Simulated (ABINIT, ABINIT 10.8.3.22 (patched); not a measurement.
**AlN (F-43m): RPA correlation energy against the basis**

Aim: the RPA correlation energy of AlN (F-43m) as bands and response cutoff rise.

Program: ABINIT 10.8.3.22 (patched build). Level of theory: PBE and many-body steps on it, plane waves. Results are calculated unless marked as measured.

## 1. Starting point

It takes space group F-43m (No. 216, cubic). Conventional cell: a = 4.368 Å, b = 4.368 Å, c = 4.368 Å, α = 90.00°, β = 90.00°, γ = 90.00°. Nearest to Al lie 4 N at 1.89 Å. Nearest to N lie 4 Al at 1.89 Å. Farther neighbours and most contacts between anions are not listed.

Coordinates:

```cif
data_structure
_symmetry_space_group_name_H-M 'P 1'
_symmetry_Int_Tables_number 1
_cell_length_a 3.0886
_cell_length_b 3.0886
_cell_length_c 3.0886
_cell_angle_alpha 60.000
_cell_angle_beta 60.000
_cell_angle_gamma 60.000
_cell_volume 20.83
loop_
_atom_site_label
_atom_site_type_symbol
_atom_site_fract_x
_atom_site_fract_y
_atom_site_fract_z
_atom_site_occupancy
Al1 Al 0.00000 0.00000 0.00000 1
N2 N 0.75000 0.75000 0.75000 1
```

The cell and positions are those that the Materials Project relaxed with its own functionals (PBE, PBE+U or r2SCAN), kept fixed. This is not the form that AlN usually takes at ambient conditions.

## 2. Empty states on the mesh, 4×4×4 mesh, 128 bands

This step: ABINIT 10.8.3.22 (patched build); DFT, PBE, plane waves, norm-conserving pseudopotentials.

The sums over transitions need many empty states on a uniform mesh; this step solves for them.

run.abi

```
acell 3*1.0 Angstrom
rprim 
  -0.000000000000 2.183993559600 2.183993559600
  2.183993559600 -0.000000000000 2.183993559600
  2.183993559600 2.183993559600 -0.000000000000
ntypat 2
znucl 13 7
natom 2
typat 1 2
xred 
  0.000000000000 0.000000000000 0.000000000000
  0.750000000000 0.750000000000 0.750000000000
pp_dirpath "pseudos"
pseudos "Al.upf, N.upf"
ecut 36
ngkpt 4 4 4
nshiftk 1
shiftk 0 0 0
kptopt 1
chksymbreak 0
iscf -2
irdden 1
istwfk *1
nband 128
nbdbuf 10
tolwfr 1e-09
nstep 60
prtvol 0
indata_prefix "in"
outdata_prefix "out"
tmpdata_prefix "tmp"
```

Run with:

```
$ abinit run.abi > log
```

Numbers of over 12 decimals in the logs are rounded to 6 here.

Log:

```text
.Version 10.8.3.22 of ABINIT. v10.8.2 released Aug 2026.

 Symmetries : space group F-4 3 m (#216); Bravais cF (face-center cubic)
[... echo of the input left out ...]
== DATASET  1 ==================================================================
-   mpi_nproc: 1, omp_nthreads: -1 (-1 if OMP is not activated)

--- !DatasetInfo
iteration_state: {dtset: 1, }
dimensions: {natom: 2, nkpt: 8, mband: 128, nsppol: 1, nspinor: 1, nspden: 1, mpw: 1475, }
cutoff_energies: {ecut:  36.0, pawecutdg:  -1.0, }
electrons: {nelect:   8.00000000E+00, charge:   0.00000000E+00, occopt:   1.00000000E+00, tsmear:   1.00000000E-02, }

 Real(R)+Recip(G) space primitive vectors, cartesian coordinates (Bohr,Bohr^-1):
 R(1)=  0.0000000  4.1271497  4.1271497  G(1)= -0.1211490  0.1211490  0.1211490
 R(2)=  4.1271497  0.0000000  4.1271497  G(2)=  0.1211490 -0.1211490  0.1211490
 R(3)=  4.1271497  4.1271497  0.0000000  G(3)=  0.1211490  0.1211490 -0.1211490
 Unit cell volume ucvol=  1.4059849E+02 bohr^3
 Angles (23,13,12)=  6.00000000E+01  6.00000000E+01  6.00000000E+01 degrees

 getcut: wavevector=  0.0000  0.0000  0.0000  ngfft=  32  32  32
         ecut(hartree)=     36.000   => boxcut(ratio)=   2.02987

--- Pseudopotential description ------------------------------------------------
- Al Generated using ONCVPSP code by D. R. Hamann
- 13.00000   3.00000  171031                  znucl, zion, pspdat
12 -101130 2 -1 1876                          pspcod,pspxc,lmax,lloc,mmax
     nproj     2     2     2
  pspatm : epsatm=    4.08140545
         --- l  ekb(1:nproj) -->
             0    5.126667    0.728291
             1    7.287548    0.832437
             2   -2.770497   -0.637722
 pspatm: atomic psp has been read  and splines computed

- N Generated using ONCVPSP code by D. R. Hamann
-  7.00000   5.00000  171031                  znucl, zion, pspdat
12 -101130 1 -1 1058                          pspcod,pspxc,lmax,lloc,mmax
     nproj     2     2     0
  pspatm : epsatm=    5.20977870
         --- l  ekb(1:nproj) -->
[...]
pspatm: atomic psp has been read  and splines computed

--------------------------------------------------------------------------------

================================================================================
 prteigrs : about to open file out_EIG
 Non-SCF case, kpt    1 (  0.00000  0.00000  0.00000), residuals and eigenvalues=
  1.48E-10  1.99E-10  4.24E-10  7.15E-10  2.83E-10  2.01E-10  2.72E-10  6.56E-10
  1.14E-10  2.90E-10  1.59E-10  2.06E-10  5.61E-10  2.96E-10  3.93E-10  7.98E-11
  3.31E-10  6.53E-10  1.27E-10  4.62E-10  8.33E-10  4.85E-10  8.70E-10  2.41E-10
[...]
-3.6046E-01  1.8958E-01  1.8958E-01  1.8958E-01  3.4363E-01  6.5223E-01
  6.5223E-01  6.5223E-01  8.4170E-01  8.4170E-01  8.9101E-01  8.9101E-01
  8.9101E-01  9.6680E-01  1.1470E+00  1.4588E+00  1.4588E+00  1.4588E+00
[...]
6.0886E+00  6.0886E+00  6.3072E+00  6.3072E+00  6.3072E+00  6.3364E+00
  6.3364E+00  6.3994E+00  6.5593E+00  6.5595E+00  6.5608E+00  6.6087E+00
  6.6120E+00  6.6195E+00
 prteigrs : prtvol=0 or 1, do not print more k-points.

--- !ResultsGS
iteration_state: {dtset: 1, }
comment   : Summary of ground state results
lattice_vectors:
- [ -0.0000000,   4.1271497,   4.1271497, ]
- [  4.1271497,  -0.0000000,   4.1271497, ]
- [  4.1271497,   4.1271497,  -0.0000000, ]
lattice_lengths: [   5.83667,    5.83667,    5.83667, ]
lattice_angles: [ 60.000,  60.000,  60.000, ] # degrees, (23, 13, 12)
lattice_volume:   1.4059849E+02
convergence: {deltae:  0.000E+00, res2:  0.000E+00, residm:  9.850E-10, diffor:  0.000E+00, }
etotal    :  -1.27923967E+01
entropy   :   0.00000000E+00
fermie    :   1.89575042E-01
cartesian_stress_tensor: null
pressure_GPa: null
xred      :
- [  0.0000E+00,   0.0000E+00,   0.0000E+00, Al]
- [  7.5000E-01,   7.5000E-01,   7.5000E-01,  N]
cartesian_forces: null
force_length_stats: {min: null, max: null, mean: null, }

 Integrated electronic density in atomic spheres:
 ------------------------------------------------
 Atom  Sphere_radius  Integrated_density
[...]
================================================================================

 ----iterations are completed or convergence reached----

 Mean square residual over all n,k,spin=   37.745E-11; max=  98.501E-11
 reduced coordinates (array xred) for    2 atoms
       0.000000000000      0.000000000000      0.000000000000
       0.750000000000      0.750000000000      0.750000000000

 cartesian coordinates (angstrom) at end:
    1      0.000000     0.000000     0.000000
    2      3.275990     3.275990     3.275990
 length scales=  1.889726125908  1.889726125908  1.889726125908 bohr
              =  1.000000000000  1.000000000000  1.000000000000 angstroms
 prteigrs : about to open file out_EIG
 Eigenvalues (hartree) for nkpt=   8  k points:
 kpt#   1, nband=128, wtk=  0.01563, kpt=  0.0000  0.0000  0.0000 (reduced coord)
[...]
5.62164    6.08859    6.08859    6.08859    6.30722    6.30722    6.30722    6.33635
   6.33635    6.39937    6.55925    6.55951    6.56079    6.60872    6.61203    6.61951
 prteigrs : prtvol=0 or 1, do not print more k-points.

== END DATASET(S) ==============================================================
================================================================================

 -outvars: echo values of variables after computation  --------
            nband         128
             nkpt           8
          spgroup         216
 [... the other variables as echoed above ...]

 Calculation completed.
```

Wall time 38 s (1 MPI rank of Arm Neoverse V1, shared host); peak memory 0.08 GiB.

Numbers from this step:

```
gap                                                           : 3.325 eV
k of the valence top                                          : 0, 0, 0
k of the conduction bottom                                    : 0.5, 0.5, 0
least direct gap                                              : 4.192 eV
k points computed                                             : 8
lowest point of the top converged band, above the valence top : 162.1837 eV
```

On this mesh the gap is 3.325 eV.

The density comes from a self-consistent run that is not shown.

## 3. RPA energy: 4×4×4 mesh, 22 bands, screening to 65.3 eV

The RPA dielectric matrix is built and inverted for each q.

This step: RPA screening on PBE, plane waves, norm-conserving pseudopotentials.

Changes to run.abi since step 2:

```diff
@@ -20,10 +20,15 @@
 chksymbreak 0
-iscf -2
-irdden 1
 istwfk *1
-nband 128
-nbdbuf 10
-tolwfr 1e-09
-nstep 60
-prtvol 0
+occopt 1
+irdwfk 1
+optdriver 3
+nband 22
+ecuteps 2.4
+inclvkb 2
+awtr 1
+symchi 1
+gwcalctyp 1
+nfreqre 0
+nfreqim 8
+gwrpacorr 1
 indata_prefix "in"
```

Run with:

```
$ abinit run.abi > log
```

Log:

```text
.Version 10.8.3.22 of ABINIT. v10.8.2 released Aug 2026.

 Symmetries : space group F-4 3 m (#216); Bravais cF (face-center cubic)
[... echo of the input left out ...]
== DATASET  1 ==================================================================
-   mpi_nproc: 1, omp_nthreads: -1 (-1 if OMP is not activated)

--- !DatasetInfo
iteration_state: {dtset: 1, }
dimensions: {natom: 2, nkpt: 8, mband: 22, nsppol: 1, nspinor: 1, nspden: 1, mpw: 1475, }
cutoff_energies: {ecut:  36.0, pawecutdg:  -1.0, }
electrons: {nelect:   8.00000000E+00, charge:   0.00000000E+00, occopt:   1.00000000E+00, tsmear:   1.00000000E-02, }

 SCREENING: Calculation of the susceptibility and dielectric matrices

 Based on a program developped by R.W. Godby, V. Olevano, G. Onida, and L. Reining.
 Incorporated in ABINIT by V. Olevano, G.-M. Rignanese, and M. Torrent.
.Using double precision arithmetic ; gwpc =  8

[... cell and pseudopotentials left out ...]
--------------------------------------------------------------------------------

 ==== K-mesh for the wavefunctions ====
 Number of points in the irreducible wedge :     8
[... list of points left out ...]
 Together with 24 symmetry operations and time-reversal symmetry
 yields    64 points in the full Brillouin Zone.

 ==== Q-mesh for the screening function ====
 Number of points in the irreducible wedge :     8
[... list of points left out ...]
 Together with 24 symmetry operations and time-reversal symmetry
 yields    64 points in the full Brillouin Zone.

 setmesh: FFT mesh size selected  =    20x   20x   20
          total number of points  =         8000

 vcoul_init : cutoff-mode = AUXILIARY_FUNCTION
 q-points for optical limit:   1
     1)      0.000010    0.000020    0.000030

- screening: taking advantage of time-reversal symmetry
- Maximum band index for partially occupied states nbvw = 4
- Remaining bands to be divided among processors   nbcw = 18
- Number of bands treated by each node ~18

 Number of electrons calculated from density =    8.0000; Expected =    8.0000
 average of density, n =  0.056900
 r_s =    1.6129
 omega_plasma =   23.0097 [eV]

 calculating chi0 at frequencies [eV] :
  1    0.000000E+00    0.000000E+00
  2    0.000000E+00    1.343289E+03
  3    0.000000E+00    2.404413E+02
[...]
8    0.000000E+00    3.079585E+00
  9    0.000000E+00    5.512287E-01

--------------------------------------------------------------------------------
  q-point number  1        q = ( 0.000000, 0.000000, 0.000000) [r.l.u.]
--------------------------------------------------------------------------------
[... chi0 elements left out ...]
  [... further frequencies ...]

 For q-point:  0.000010 0.000020 0.000030
  dielectric constant =   4.9969
  dielectric constant without local fields =   5.3564

  Average fulfillment of the sum rule on Im[epsilon] for q-point    1 :     45.60  [%]
[... wings left out ...]
  q-point number  2        q = ( 0.250000, 0.000000, 0.000000) [r.l.u.]
--------------------------------------------------------------------------------
[... chi0 elements left out ...]
  [... further frequencies ...]

  Average fulfillment of the sum rule on Im[epsilon] for q-point    2 :     73.45  [%]

 [... 6 further q-points ...]
```

Wall time 3.2 s (1 MPI rank); peak memory 0.08 GiB.

This step gave:

```
ε∞ with local fields, on this mesh, along the program's q direction : 4.997
the same without local fields                                       : 5.356
plasma frequency                                                    : 23.01 eV
plane waves in the screening matrix                                 : 27
RPA correlation energy                                              : -6.201 eV
```

Local fields lower ε∞ by 7 %. On a Γ-centred mesh this coarse the value itself is usually too large, while a short band sum pulls it down.

## 4. RPA energy: 4×4×4 mesh, 44 bands, screening to 108.8 eV

Changes to run.abi since step 3:

```diff
@@ -24,4 +24,4 @@
 optdriver 3
-nband 22
-ecuteps 2.4
+nband 44
+ecuteps 4
 inclvkb 2
```

Run with:

```
$ abinit run.abi > log
```

Log:

```text
.Version 10.8.3.22 of ABINIT. v10.8.2 released Aug 2026.

 Symmetries : space group F-4 3 m (#216); Bravais cF (face-center cubic)
[... echo of the input left out ...]
== DATASET  1 ==================================================================
-   mpi_nproc: 1, omp_nthreads: -1 (-1 if OMP is not activated)

--- !DatasetInfo
iteration_state: {dtset: 1, }
dimensions: {natom: 2, nkpt: 8, mband: 44, nsppol: 1, nspinor: 1, nspden: 1, mpw: 1475, }
cutoff_energies: {ecut:  36.0, pawecutdg:  -1.0, }
electrons: {nelect:   8.00000000E+00, charge:   0.00000000E+00, occopt:   1.00000000E+00, tsmear:   1.00000000E-02, }

 SCREENING: Calculation of the susceptibility and dielectric matrices

 Based on a program developped by R.W. Godby, V. Olevano, G. Onida, and L. Reining.
 Incorporated in ABINIT by V. Olevano, G.-M. Rignanese, and M. Torrent.
.Using double precision arithmetic ; gwpc =  8

[... cell and pseudopotentials left out ...]
--------------------------------------------------------------------------------

 ==== K-mesh for the wavefunctions ====
 Number of points in the irreducible wedge :     8
[...]
- Number of bands treated by each node ~40

 Number of electrons calculated from density =    8.0000; Expected =    8.0000
 average of density, n =  0.056900
 r_s =    1.6129
 omega_plasma =   23.0097 [eV]

 calculating chi0 at frequencies [eV] :
  1    0.000000E+00    0.000000E+00
  2    0.000000E+00    1.343289E+03
  3    0.000000E+00    2.404413E+02
[...]
8    0.000000E+00    3.079585E+00
  9    0.000000E+00    5.512287E-01

--------------------------------------------------------------------------------
  q-point number  1        q = ( 0.000000, 0.000000, 0.000000) [r.l.u.]
--------------------------------------------------------------------------------
[... chi0 elements left out ...]
  [... further frequencies ...]

 For q-point:  0.000010 0.000020 0.000030
  dielectric constant =   4.9144
  dielectric constant without local fields =   5.3702

  Average fulfillment of the sum rule on Im[epsilon] for q-point    1 :     72.25  [%]
[... wings left out ...]
  q-point number  2        q = ( 0.250000, 0.000000, 0.000000) [r.l.u.]
--------------------------------------------------------------------------------
[... chi0 elements left out ...]
  [... further frequencies ...]

  Average fulfillment of the sum rule on Im[epsilon] for q-point    2 :     86.00  [%]

 [... 6 further q-points ...]
```

Wall time 8.4 s (1 MPI rank); peak memory 0.14 GiB.

Numbers from this step:

```
ε∞ with local fields, on this mesh, along the program's q direction : 4.914
the same without local fields                                       : 5.370
plasma frequency                                                    : 23.01 eV
plane waves in the screening matrix                                 : 59
RPA correlation energy                                              : -8.934 eV
```

## 5. RPA energy: 4×4×4 mesh, 78 bands, screening to 163.3 eV

Changes to run.abi since step 4:

```diff
@@ -24,4 +24,4 @@
 optdriver 3
-nband 44
-ecuteps 4
+nband 78
+ecuteps 6
 inclvkb 2
```

Run with:

```
$ abinit run.abi > log
```

Log:

```text
.Version 10.8.3.22 of ABINIT. v10.8.2 released Aug 2026.

 Symmetries : space group F-4 3 m (#216); Bravais cF (face-center cubic)
[... echo of the input left out ...]
== DATASET  1 ==================================================================
-   mpi_nproc: 1, omp_nthreads: -1 (-1 if OMP is not activated)

--- !DatasetInfo
iteration_state: {dtset: 1, }
dimensions: {natom: 2, nkpt: 8, mband: 78, nsppol: 1, nspinor: 1, nspden: 1, mpw: 1475, }
cutoff_energies: {ecut:  36.0, pawecutdg:  -1.0, }
[...]
[... chi0 elements left out ...]
  [... further frequencies ...]

 For q-point:  0.000010 0.000020 0.000030
  dielectric constant =   4.8984
  dielectric constant without local fields =   5.3722

  Average fulfillment of the sum rule on Im[epsilon] for q-point    1 :     84.92  [%]
[... wings left out ...]
  q-point number  2        q = ( 0.250000, 0.000000, 0.000000) [r.l.u.]
--------------------------------------------------------------------------------
[... chi0 elements left out ...]
  [... further frequencies ...]

  Average fulfillment of the sum rule on Im[epsilon] for q-point    2 :     92.33  [%]

 [... 6 further q-points ...]
```

It took 20 s on 1 MPI rank; peak memory 0.2 GiB.

Numbers from this step:

* ε∞ with local fields, on this mesh, along the program's q direction: 4.898
* the same without local fields: 5.372
* plasma frequency: 23.01 eV
* plane waves in the screening matrix: 113
* RPA correlation energy: -10.53 eV

## 6. RPA energy: 4×4×4 mesh, 118 bands, screening to 215 eV

Changes to run.abi since step 5:

```diff
@@ -24,4 +24,4 @@
 optdriver 3
-nband 78
-ecuteps 6
+nband 118
+ecuteps 7.9
 inclvkb 2
```

Run with:

```
$ abinit run.abi > log
```

Log:

```text
.Version 10.8.3.22 of ABINIT. v10.8.2 released Aug 2026.

 Symmetries : space group F-4 3 m (#216); Bravais cF (face-center cubic)
[... echo of the input left out ...]
== DATASET  1 ==================================================================
-   mpi_nproc: 1, omp_nthreads: -1 (-1 if OMP is not activated)

--- !DatasetInfo
iteration_state: {dtset: 1, }
dimensions: {natom: 2, nkpt: 8, mband: 118, nsppol: 1, nspinor: 1, nspden: 1, mpw: 1475, }
cutoff_energies: {ecut:  36.0, pawecutdg:  -1.0, }
[...]
[... chi0 elements left out ...]
  [... further frequencies ...]

 For q-point:  0.000010 0.000020 0.000030
  dielectric constant =   4.8950
  dielectric constant without local fields =   5.3728

  Average fulfillment of the sum rule on Im[epsilon] for q-point    1 :     91.17  [%]
[... wings left out ...]
  q-point number  2        q = ( 0.250000, 0.000000, 0.000000) [r.l.u.]
--------------------------------------------------------------------------------
[... chi0 elements left out ...]
  [... further frequencies ...]

  Average fulfillment of the sum rule on Im[epsilon] for q-point    2 :     95.74  [%]

 [... 6 further q-points ...]
```

The job ended after 46 s (1 MPI rank; peak memory 0.28 GiB).

Numbers from this step:

```
ε∞ with local fields, on this mesh, along the program's q direction : 4.895
the same without local fields                                       : 5.373
plasma frequency                                                    : 23.01 eV
plane waves in the screening matrix                                 : 169
RPA correlation energy                                              : -11.40 eV
```

## 7. RPA energy: 4×4×4 mesh, 44 bands, screening to 136.1 eV, 2 frequencies

Changes to run.abi since step 6:

```diff
@@ -24,4 +24,4 @@
 optdriver 3
-nband 118
-ecuteps 7.9
+nband 44
+ecuteps 5
 inclvkb 2
@@ -31,3 +31,3 @@
 nfreqre 0
-nfreqim 8
+nfreqim 2
 gwrpacorr 1
```

Run with:

```
$ abinit run.abi > log
```

Log:

```text
.Version 10.8.3.22 of ABINIT. v10.8.2 released Aug 2026.

 Symmetries : space group F-4 3 m (#216); Bravais cF (face-center cubic)
[... echo of the input left out ...]
== DATASET  1 ==================================================================
-   mpi_nproc: 1, omp_nthreads: -1 (-1 if OMP is not activated)

--- !DatasetInfo
iteration_state: {dtset: 1, }
dimensions: {natom: 2, nkpt: 8, mband: 44, nsppol: 1, nspinor: 1, nspden: 1, mpw: 1475, }
cutoff_energies: {ecut:  36.0, pawecutdg:  -1.0, }
[...]
[... chi0 elements left out ...]
  [... further frequencies ...]

 For q-point:  0.000010 0.000020 0.000030
  dielectric constant =   4.9104
  dielectric constant without local fields =   5.3702

  Average fulfillment of the sum rule on Im[epsilon] for q-point    1 :     71.94  [%]
[... wings left out ...]
  q-point number  2        q = ( 0.250000, 0.000000, 0.000000) [r.l.u.]
--------------------------------------------------------------------------------
[... chi0 elements left out ...]
  [... further frequencies ...]

  Average fulfillment of the sum rule on Im[epsilon] for q-point    2 :     85.89  [%]

 [... 6 further q-points ...]
```

Wall time 7.4 s (1 MPI rank); peak memory 0.14 GiB.

This step gave:

* ε∞ with local fields, on this mesh, along the program's q direction: 4.910
* the same without local fields: 5.370
* plasma frequency: 23.01 eV
* plane waves in the screening matrix: 65
* RPA correlation energy: -9.214 eV

## 8. The rungs together

Times are wall times on 1 MPI rank of Arm Neoverse V1, shared host, good to a factor of about two.

```tsv
bands	cutoff (eV)	plane waves	frequencies	E_c (eV/atom)	time
22	65.3	27	8	-3.101	3.2 s
44	108.8	59	8	-4.467	8.4 s
78	163.3	113	8	-5.266	20 s
118	215	169	8	-5.699	46 s
44	136.1	65	2	-4.607	7.4 s
```

## 9. Outcome

| Item | Value |
| --- | --- |
| 4×4×4 mesh, 22 bands, screening to 65.3 eV | -3.101 eV/atom |
| 4×4×4 mesh, 44 bands, screening to 108.8 eV | -4.467 eV/atom |
| 4×4×4 mesh, 78 bands, screening to 163.3 eV | -5.266 eV/atom |
| 4×4×4 mesh, 118 bands, screening to 215 eV | -5.699 eV/atom |
| limit by the two highest rungs | -6.55 eV/atom |

In words: Rows off the diagonal of bands and cutoff are checks and stay out of the ladder. The energy is still falling: −0.433 eV/atom over the last rung. A line in cutoff^(−3/2) puts the limit near -6.55 eV/atom, 15 % beyond the top rung; the pair below gives -6.22, so the estimate is rough. The value holds the valence electrons of these pseudopotentials alone, on one mesh; differences between structures converge far faster than the total.

[Paths, hosts, dates, memory and timing lines, banners, echoed tables and standing remarks are left out of the program output.]

[Logs are printed without paths, hosts, clocks, repeated set-up lines and the standing remarks that a program may print on its own settings, such as how far it seeks lower states.]

[Runs of the session that timed out or met a known fault of the program may be left out.]

[Hosts, paths, dates, database ids (printed as entryN), source tags and the programs' standing remarks are cut or masked in the printed files.]

[G0W0 gaps are taken among the corrected bands and points alone; a level outside them can change the order at an edge.]

[Where the unnamed code stands beside ABINIT at settings called matched, ABINIT's density can come from a denser mesh and the files from another edition; pairs whose starting gaps differed by over 0.03 eV were left out, so agreement reads better than it is.]
